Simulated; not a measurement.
# Li2TeO3 (C2/m): V_O (site 1), q = 0

One charge state (0) of a vacancy in Li2TeO3 (C2/m), run in a cell of 48 host atoms with 1 O taken out.

Method: plane-wave PAW DFT, LDA; relaxation and single points of a defect supercell.

## Step 1: Set-up

The cell holds 47 atoms: 16 Li, 8 Te and 23 O. Cell: a = 10.618 Å, b = 10.618 Å, c = 13.186 Å, α = 91.9°, β = 91.9°, γ = 127.3°. It derives from Li2TeO3 (space group C2/m). Vacuum lies along c. Nearest the centre at fractional (0.670, 0.670, 0.146): Te41 at 1.87 Å, Li38 at 1.89 Å, Li37 at 1.89 Å, O44 at 2.81 Å, O46 at 2.81 Å, Te5 at 2.87 Å, O9 at 2.96 Å, O11 at 2.96 Å.

Structure file:

```xyz
47
Lattice="4.7091 -9.5163 -0.0046 4.7091 9.5163 -0.0046 -0.9961 0.0000 13.1484" Properties=species:S:1:pos:R:3
Li    0.9331   -1.5007    0.8900
Li    0.9331    1.5007    0.8900
Li    2.7800   -1.5007   12.2538
Li    2.7800    1.5007   12.2538
Te    3.3060    0.0000    2.1716
Te    0.4071    0.0000   10.9722
O     2.2559    0.0000   11.2258
O     1.4571    0.0000    1.9180
O     3.7214   -1.4215    1.0463
O    -0.0083   -1.4215   12.0975
O     3.7214    1.4215    1.0463
O    -0.0083    1.4215   12.0975
Li    3.2877    3.2575    0.8877
Li    3.2877    6.2588    0.8877
Li    5.1345    3.2575   12.2515
Li    5.1345    6.2588   12.2515
Te    5.6606    4.7581    2.1693
Te    2.7616    4.7581   10.9699
O     4.6105    4.7581   11.2235
O     3.8117    4.7581    1.9157
O     6.0759    3.3366    1.0440
O     2.3463    3.3366   12.0952
O     6.0759    6.1797    1.0440
O     2.3463    6.1797   12.0952
Li    3.2877   -6.2588    0.8877
Li    3.2877   -3.2575    0.8877
Li    5.1345   -6.2588   12.2515
Li    5.1345   -3.2575   12.2515
Te    5.6606   -4.7581    2.1693
Te    2.7616   -4.7581   10.9699
O     4.6105   -4.7581   11.2235
O     3.8117   -4.7581    1.9157
O     6.0759   -6.1797    1.0440
O     2.3463   -6.1797   12.0952
O     6.0759   -3.3366    1.0440
O     2.3463   -3.3366   12.0952
Li    5.6423   -1.5007    0.8854
Li    5.6423    1.5007    0.8854
Li    7.4891   -1.5007   12.2492
Li    7.4891    1.5007   12.2492
Te    8.0151    0.0000    2.1670
Te    5.1162    0.0000   10.9676
O     6.9651    0.0000   11.2212
O     8.4305   -1.4215    1.0417
O     4.7008   -1.4215   12.0929
O     8.4305    1.4215    1.0417
O     4.7008    1.4215   12.0929
```

Screening for the image-charge correction: ε∞ = principal values (1.60, 2.10, 2.36), ε0 = principal values (1.80, 3.21, 4.27), computed on the host (DFPT, PBEsol, on the LDA cell), and a cell off the functional's own equilibrium shifts the ionic part.

The cell's shortest repeat is 9.4 Å.

## Step 2: Relaxation, LDA

Each atom starts 0.05 Å or so off its site in a random direction: a symmetric start keeps its symmetry, and would miss off-centre moves and Jahn–Teller distortions. Forces are taken at the zone centre alone.

Input file q0.relax_smeared/input.yaml:

```yaml
crystal:
  lattice:
    - [2.35456874, -4.75814005, -0.00229975]
    - [2.35456874, 4.75814005, -0.00229975]
    - [-0.99605354, 0.0, 13.148413]
  atoms:
    - { symbol: Li, position: [0.37017764, 0.05478908, 0.06776224] }
    - { symbol: Li, position: [0.05478908, 0.37017764, 0.06776224] }
    - { symbol: Li, position: [0.94521092, 0.62982236, 0.93223776] }
    - { symbol: Li, position: [0.62982236, 0.94521092, 0.93223776] }
    - { symbol: Te, position: [0.7370288, 0.7370288, 0.16541703] }
    - { symbol: Te, position: [0.2629712, 0.2629712, 0.83458297] }
    - { symbol: O, position: [0.65969119, 0.65969119, 0.85401046] }
    - { symbol: O, position: [0.34030881, 0.34030881, 0.14598954] }
    - { symbol: O, position: [0.95651492, 0.65775926, 0.07986125] }
    - { symbol: O, position: [0.34224074, 0.04348508, 0.92013875] }
    - { symbol: O, position: [0.65775926, 0.95651492, 0.07986125] }
    - { symbol: O, position: [0.04348508, 0.34224074, 0.92013875] }
  supercell: [2, 2, 1]
  defects: [{ vacancy: 43 }]
basis:
  ecutwfc: 420
  xc_grid: 2
hamiltonian:
  xc: lda
kpoints:
  mp_grid: { grid: [1, 1, 1] }
scf:
  occupations: { method: fermi_dirac, width: 0.01 }
  max_iter: 80
output:
  forces: true
  charged_corrections:
    epsilon: [[2.36, 0.0, -0.04], [0.0, 2.1, 0.0], [-0.04, 0.0, 1.6]]
    static_epsilon: [[4.27, 0.0, -0.11], [0.0, 3.21, 0.0], [-0.11, 0.0, 1.8]]
relax:
  f_tol: 0.01
  max_steps: 80
  random_displacement: { amplitude: 0.05, seed: 8 }
checkpoint:
  write: "../q0.relax_smeared.run"
  compress: false
  write_wavefunctions: true
  write_every: 100000
```

The run is started by

```console
$ dft run input.yaml --threads 4 --pin off --max-ram 7536MiB --backend cpu --events-out ev --progress --plain --runs-dir out
```

Numbers of over 12 decimals in the logs are rounded to 6 here.

The program printed:

```text
[... repeated set-up lines and file paths are left out, and long positions are rounded to six places ...]
Engine: dft, x86_64-unknown-linux-gnu
Pseudopotentials: kind: paw
Pseudopotential: Li, paw, valence charge 3, recommended cutoff 420 eV (normal), Li.paw
Pseudopotential: Te, paw, valence charge 16, recommended cutoff 420 eV (normal), Te.paw
Pseudopotential: O, paw, valence charge 6, recommended cutoff 420 eV (normal), O.paw
Functional definition: SPW92
  exchange = slater_x
  correlation = pw_c
Crystal: 47 atoms, lattice volume = 1178.365 Å³
Basis set: ecut = 420 eV, 23013 PW (Γ), exchange–correlation on 144×144×180 points (8 copies of the dense FFT grid, shifted against one another)
Bands: 204, of which v1, the nominal top of the filled ones, is band 157 counted from 1 (156 counted from 0)
Symmetry: 1 space group operations
k-points: 1
Non-local potential: Li, projectors of the file, l = 0: 3, l = 1: 2, l = 2: 1
Non-local potential: Te, projectors of the file, l = 0: 2, l = 1: 2, l = 2: 2, l = 3: 2
Non-local potential: O, projectors of the file, l = 0: 2, l = 1: 2, l = 2: 1
PAW form: soft (Blöchl's): semilocal exchange-correlation on the pseudo side does not see the compensation charge
PAW frozen core: Te, regenerated for the run's functional, and the local potential with it (the file was generated under x = pbe(κ = 0.804, μ = 0.219515), c = pbe(β = 0.066725))
PAW frozen core: O, regenerated for the run's functional, and the local potential with it (the file was generated under x = pbe(κ = 0.804, μ = 0.219515), c = pbe(β = 0.066725))
PAW one-centre angular grid: Li, 110 points (default); XC on 64 Gauss nodes
PAW one-centre angular grid: Te, 590 points (default); XC on 64 Gauss nodes
PAW one-centre angular grid: O, 110 points (default); XC on 64 Gauss nodes
Initial density: superposition of atomic densities (neutral atoms: chi_scale 0, normalization atom), corrected by the library's trained network
Initial wavefunctions: pseudopotential atomic-orbital guess
Functional: x = slater, c = lda
SCF iter   1: F=—  HF=-70632.900260 eV  |F-HF|=—  |Δ(HF+E_count)|=         —  Δρ=1.09e-2  dr2=1.46e0  ethr=1.77e-3  ⟨swp⟩=7.0  Hψ=884  notcnv=0  defer=21
preconditioner: auto → Resta (q_TF=auto, 2.189 Å⁻¹)  ε∞=2.5  [insulator: Δε(μ)=2.281 eV  Ē_g=12.400 eV  σ=0.010 eV  W_gap=1.00  n_scr=208 (ndim 8)  ℏωp=15.4 eV  f_vac=0.488  D(μ)=0.00/eV (n_scr^D=0)  ε∞_Penn≈2.5  vacuum switching on, ρ_ref=1.1e-2 e/Å³]
SCF iter   2: F=—  HF=-70632.492292 eV  |F-HF|=—  |Δ(HF+E_count)|=   4.08e-1  Δρ=4.79e-3  dr2=2.17e-1  ethr=4.65e-4  ⟨swp⟩=3.0  Hψ=337  notcnv=0  defer=38
SCF iter   3: F=—  HF=-70632.428224 eV  |F-HF|=—  |Δ(HF+E_count)|=   6.41e-2  Δρ=1.63e-3  dr2=3.63e-2  ethr=6.92e-5  ⟨swp⟩=3.0  Hψ=320  notcnv=0  defer=38
SCF iter   4: F=—  HF=-70632.415015 eV  |F-HF|=—  |Δ(HF+E_count)|=   1.32e-2  Δρ=6.40e-4  dr2=6.25e-3  ethr=1.16e-5  ⟨swp⟩=3.0  Hψ=341  notcnv=0  defer=38
SCF iter   5: F=—  HF=-70632.413473 eV  |F-HF|=—  |Δ(HF+E_count)|=   1.54e-3  Δρ=4.07e-4  dr2=1.94e-3  ethr=1.99e-6  ⟨swp⟩=3.0  Hψ=271  notcnv=0  defer=38
SCF iter   6: F=—  HF=-70632.413322 eV  |F-HF|=—  |Δ(HF+E_count)|=   1.51e-4  Δρ=6.73e-5  dr2=5.72e-5  ethr=6.18e-7  ⟨swp⟩=2.0  Hψ=305  notcnv=0  defer=38
SCF iter   7: F=—  HF=-70632.413323 eV  |F-HF|=—  |Δ(HF+E_count)|=   1.57e-6  Δρ=2.97e-5  dr2=9.16e-6  ethr=1.82e-8  ⟨swp⟩=2.0  Hψ=266  notcnv=0  defer=38
SCF iter   8: F=-70632.413322 eV  HF=-70632.413323 eV  |F-HF|=1.26e-6  |Δ(HF+E_count)|=   2.05e-7  Δρ=1.41e-5  dr2=2.19e-6  ethr=7.96e-10  ⟨swp⟩=4.0  Hψ=622  notcnv=0
SCF 1 converged in 8 iterations: F = -70632.413322 eV  dr2 = 2.19e-6
  greatest PAW one-centre occupation: 1.000 electrons in one spin orbital (limit 2), on the Li atom at site 38 (counted from 0), in its partial waves of l = 0
relax step   1: F+E_penalty+E_count = -70632.41332177 eV  Δ(F+E_penalty+E_count) = +0.000e0 eV  max|allowed force component| = 1.753e0 eV/Å  Δτ_max = 0.0000 Å  (8 SCF iters, dr2 threshold 2.50e-6 eV, accepted)
[... the SCF cycles and remarks between the steps are left out from here to the last step ...]
relax step   2: F+E_penalty+E_count = -70632.94341395 eV  Δ(F+E_penalty+E_count) = -5.301e-1 eV  max|allowed force component| = 4.766e-1 eV/Å  Δτ_max = 0.1950 Å  (6 SCF iters, dr2 threshold 1.00e-4 eV, accepted)
relax step   3: F+E_penalty+E_count = -70633.10362259 eV  Δ(F+E_penalty+E_count) = -1.602e-1 eV  max|allowed force component| = 1.793e-1 eV/Å  Δτ_max = 0.1014 Å  (7 SCF iters, dr2 threshold 1.42e-5 eV, accepted)
relax step   4: F+E_penalty+E_count = -70633.14624168 eV  Δ(F+E_penalty+E_count) = -4.262e-2 eV  max|allowed force component| = 1.848e-1 eV/Å  Δτ_max = 0.1031 Å  (8 SCF iters, dr2 threshold 2.37e-6 eV, accepted)
relax step   5: F+E_penalty+E_count = -70633.16780052 eV  Δ(F+E_penalty+E_count) = -2.156e-2 eV  max|allowed force component| = 3.412e-2 eV/Å  Δτ_max = 0.0479 Å  (6 SCF iters, dr2 threshold 4.83e-6 eV, accepted)
relax step   6: F+E_penalty+E_count = -70633.16997041 eV  Δ(F+E_penalty+E_count) = -2.170e-3 eV  max|allowed force component| = 1.937e-2 eV/Å  Δτ_max = 0.0220 Å  (7 SCF iters, accepted)
SCF iter   1: F=—  HF=-70633.171048 eV  |F-HF|=—  |Δ(HF+E_count)|=         —  Δρ=5.25e-4  dr2=2.49e-3  ethr=6.94e-6  ⟨swp⟩=5.0  Hψ=521  notcnv=0  defer=38
SCF iter   2: F=—  HF=-70633.170362 eV  |F-HF|=—  |Δ(HF+E_count)|=   6.86e-4  Δρ=2.82e-4  dr2=5.85e-4  ethr=7.93e-7  ⟨swp⟩=2.0  Hψ=290  notcnv=0  defer=38
SCF iter   3: F=—  HF=-70633.170254 eV  |F-HF|=—  |Δ(HF+E_count)|=   1.08e-4  Δρ=1.86e-4  dr2=3.84e-4  ethr=1.86e-7  ⟨swp⟩=2.0  Hψ=267  notcnv=0  defer=38
SCF iter   4: F=—  HF=-70633.170171 eV  |F-HF|=—  |Δ(HF+E_count)|=   8.34e-5  Δρ=3.09e-5  dr2=8.75e-6  ethr=1.22e-7  ⟨swp⟩=2.0  Hψ=260  notcnv=0  defer=38
SCF iter   5: F=—  HF=-70633.170437 eV  |F-HF|=—  |Δ(HF+E_count)|=   2.67e-4  Δρ=1.61e-5  dr2=2.78e-6  ethr=2.79e-9  ⟨swp⟩=2.0  Hψ=267  notcnv=0  defer=38
SCF iter   6: F=—  HF=-70633.170437 eV  |F-HF|=—  |Δ(HF+E_count)|=   4.26e-7  Δρ=4.39e-6  dr2=1.60e-7  ethr=8.85e-10  ⟨swp⟩=2.0  Hψ=267  notcnv=0  defer=38
SCF iter   7: F=-70633.170437 eV  HF=-70633.170437 eV  |F-HF|=2.21e-8  |Δ(HF+E_count)|=   2.88e-8  Δρ=2.14e-6  dr2=4.03e-8  ethr=3.18e-11  ⟨swp⟩=4.0  Hψ=571  notcnv=0
SCF 7 converged in 7 iterations: F = -70633.170437 eV  dr2 = 4.03e-8
relax step   7: F+E_penalty+E_count = -70633.17043693 eV  Δ(F+E_penalty+E_count) = -4.665e-4 eV  max|allowed force component| = 5.931e-3 eV/Å  Δτ_max = 0.0105 Å  (7 SCF iters, accepted)
NSCF: frozen V_eff on 1 k-points
the band table was solved once a step of the walk had ended and its energy, with any forces and stress, was formed, with the checks that follow a solve (953 applications of the Hamiltonian). They found nothing against the state; [...]
SCF converged after 7 iterations
Free energy (F): -70633.170437 eV
Harris-Foulkes:  -70633.170437 eV  (|F-HF|=2.21e-8)
Internal energy: -70633.170437 eV  (E = F + TS)
E sigma→0 (E₀):  -70633.170437 eV
Fermi energy:    2.158167 eV
--- Per-component energies (eV) ---
  E_band       = -5606.948928
  E_kinetic    = 5855.461904
  E_local      = -87482.102508  (includes V_loc(G=0)·N_el)
  E_nonlocal   = -1805.824616
  E_hartree    = 42576.795959
  E_xc         = -2833.734578
  E_vxc        = -3213.181117  (∫ρ·V_xc dr)
  E_paw        = -39779.138405  (= ΣΔE_a)
  E_vpaw       = -4114.951826  (= ΣTr[D̂ρ^β])
  E_aug_tail   = 0.055641  (compensation charges beyond the density's cutoff)
  E_ewald      = 12827.657683
  E_core_change = 7.658484  (= ΣΔE_core)
  E_smearing   = -0.000000  (= −TS)
  E_closure    = -0.000000  (closes the sum)
  Σ components = -70633.170437   (vs F -70633.170437, Δ=0.00e0)
--- Forces (eV/Å), atoms counted from 1 ---
  atom   1  Li    -0.00023302    -0.00058148     0.00027960
  atom   2  Li     0.00052265     0.00170861     0.00052923
  [... 2 atoms left out ...]
  atom   5  Te    -0.00004964    -0.00023618     0.00553252
  [... 3 atoms left out ...]
  atom   9  O     -0.00095832     0.00180962    -0.00257843
  [... 1 atom left out ...]
  atom  11  O     -0.00064294    -0.00027728    -0.00231016
  [... 25 atoms left out ...]
  atom  37  Li     0.00079421     0.00001100    -0.00085364
  atom  38  Li    -0.00046015    -0.00056527    -0.00063288
  [... 2 atoms left out ...]
  atom  41  Te    -0.00295148    -0.00031652     0.00593095
  [... 2 atoms left out ...]
  atom  44  O     -0.00109346    -0.00340055    -0.00098933
  atom  45  O      0.00097431    -0.00159951     0.00007932
  atom  46  O     -0.00020360     0.00281911    -0.00164932
  atom  47  O      0.00046726     0.00157263     0.00127633
  max |Σ_I F_I| component: 4.30e-5 eV/Å
--- Band table (eV) ---
  k-point 0: bands = ["-42.1956", "-42.1929", "-41.6299", "-41.6281", [... 196 left out ...] "8.2142", "8.7330", "8.7583", "8.8061"]
--- Relaxed structure (7 steps of the walk, 7 accepted, 0 SCFs on fresh bases) ---
  F+E_penalty+E_count = -70633.17043693 eV   max|allowed force component| = 5.931e-3 eV/Å
  atoms:
    - { symbol: Li, position: [0.166941, 0.013470, 0.072179] }
    - { symbol: Li, position: [0.013084, 0.166888, 0.072172] }
    [... 2 atoms left out ...]
    - { symbol: Te, position: [0.375486, 0.375700, 0.164204] }
    [... 3 atoms left out ...]
    - { symbol: O, position: [0.498547, 0.348571, 0.082485] }
    [... 1 atom left out ...]
    - { symbol: O, position: [0.348604, 0.498853, 0.082406] }
    [... 25 atoms left out ...]
    - { symbol: Li, position: [0.704898, 0.538463, 0.062937] }
    - { symbol: Li, position: [0.538617, 0.705350, 0.062838] }
    [... 2 atoms left out ...]
    - { symbol: Te, position: [0.841933, 0.841986, 0.163964] }
    [... 2 atoms left out ...]
    - { symbol: O, position: [0.961014, 0.809384, 0.076387] }
    - { symbol: O, position: [0.674934, 0.525971, 0.918087] }
    - { symbol: O, position: [0.808909, 0.960794, 0.076384] }
    - { symbol: O, position: [0.525871, 0.675238, 0.917953] }
```

Elapsed: 22 s, on 4 threads of Intel Xeon Platinum 8375C at 2.90GHz (Ice Lake), shared host; peak memory 1.1 GiB; 80 s of CPU time.

Step by step:

```csv
step,energy less that of the first step (eV),largest force component (eV/Å)
1,0.0000,1.7531
2,-0.5301,0.4766
3,-0.6903,0.1793
4,-0.7329,0.1848
5,-0.7545,0.0341
6,-0.7566,0.0194
7,-0.7571,0.0059
```

The atoms that moved most (Å, from the sites as typed, ahead of the random displacement, the mean shift of all atoms taken out):

```csv
atom,dx,dy,dz,length
Te41,-0.246,-0.001,-0.017,0.246
O11,0.190,0.007,0.035,0.194
O9,0.189,-0.007,0.036,0.192
Li38,0.156,0.084,-0.063,0.188
Li37,0.153,-0.085,-0.062,0.186
O46,-0.170,0.022,-0.044,0.177
O44,-0.167,-0.023,-0.044,0.174
Li2,-0.154,-0.039,0.060,0.170
```

The largest force component ends at 0.0059 eV/Å, within the tolerance of 0.01 eV/Å. The energy fell by 0.76 eV, counted from the randomly displaced start.

The atoms nearest to the centre after the run:

```csv
atom,distance (Å)
Te41,1.617
Li37,1.960
Li38,1.962
O46,2.703
O44,2.704
O9,2.799
O11,2.799
Te5,2.803
```

(Part 1 of 2 ends here.)

[Logs are printed without paths, hosts, clocks, repeated set-up lines and the standing remarks that a program may print on its own settings, such as how far it seeks lower states.]

[Hosts, paths, dates, database ids (printed as entryN), source tags and the programs' standing remarks are cut or masked in the printed files.]

[A defect's name tells the site on which it was built; relaxed atoms can leave that site.]

[For some hosts the program warned that the k-mesh of the response run may be too coarse for force constants and the static dielectric constant; such warnings are not shown here.]
